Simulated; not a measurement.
# From spin parameters to the magnetic ion

A crystal has the composition MF4, where M is a 3d element. A calculation (PBE+U, spin-orbit coupling in second variation) gives:

```
S                                : 1/2
g, averaged over the cell's ions : 1.9447, 1.9557, 1.9570
moment in its sphere             : 0.72 μB
```

Q: Name the magnetic ion and its oxidation state.

The crystal is VF4, space group P2_1/c. The spin sits on V, with 6 F at 1.70 to 1.92 Å round it. With the usual charges of the other elements M must be +4. The high-spin ion of that charge with S = 1/2 in this row is V⁴⁺ d¹. Low-spin ions are left aside. The shift is negative: in a shell less than half full the orbital moment opposes the spin.

Run time: 2.2 min on 2 threads of Arm Neoverse V1, shared host (SCF, magnetic anisotropy and fields at the nuclei, PBE+U, spin-polarised, VF4, 10 atoms, k-mesh 4×4×4, cutoff 420 eV).

[Logs are printed without paths, hosts, clocks, repeated set-up lines and the standing remarks that a program may print on its own settings, such as how far it seeks lower states.]

[Hosts, paths, dates, database ids (printed as entryN), source tags and the programs' standing remarks are cut or masked in the printed files.]
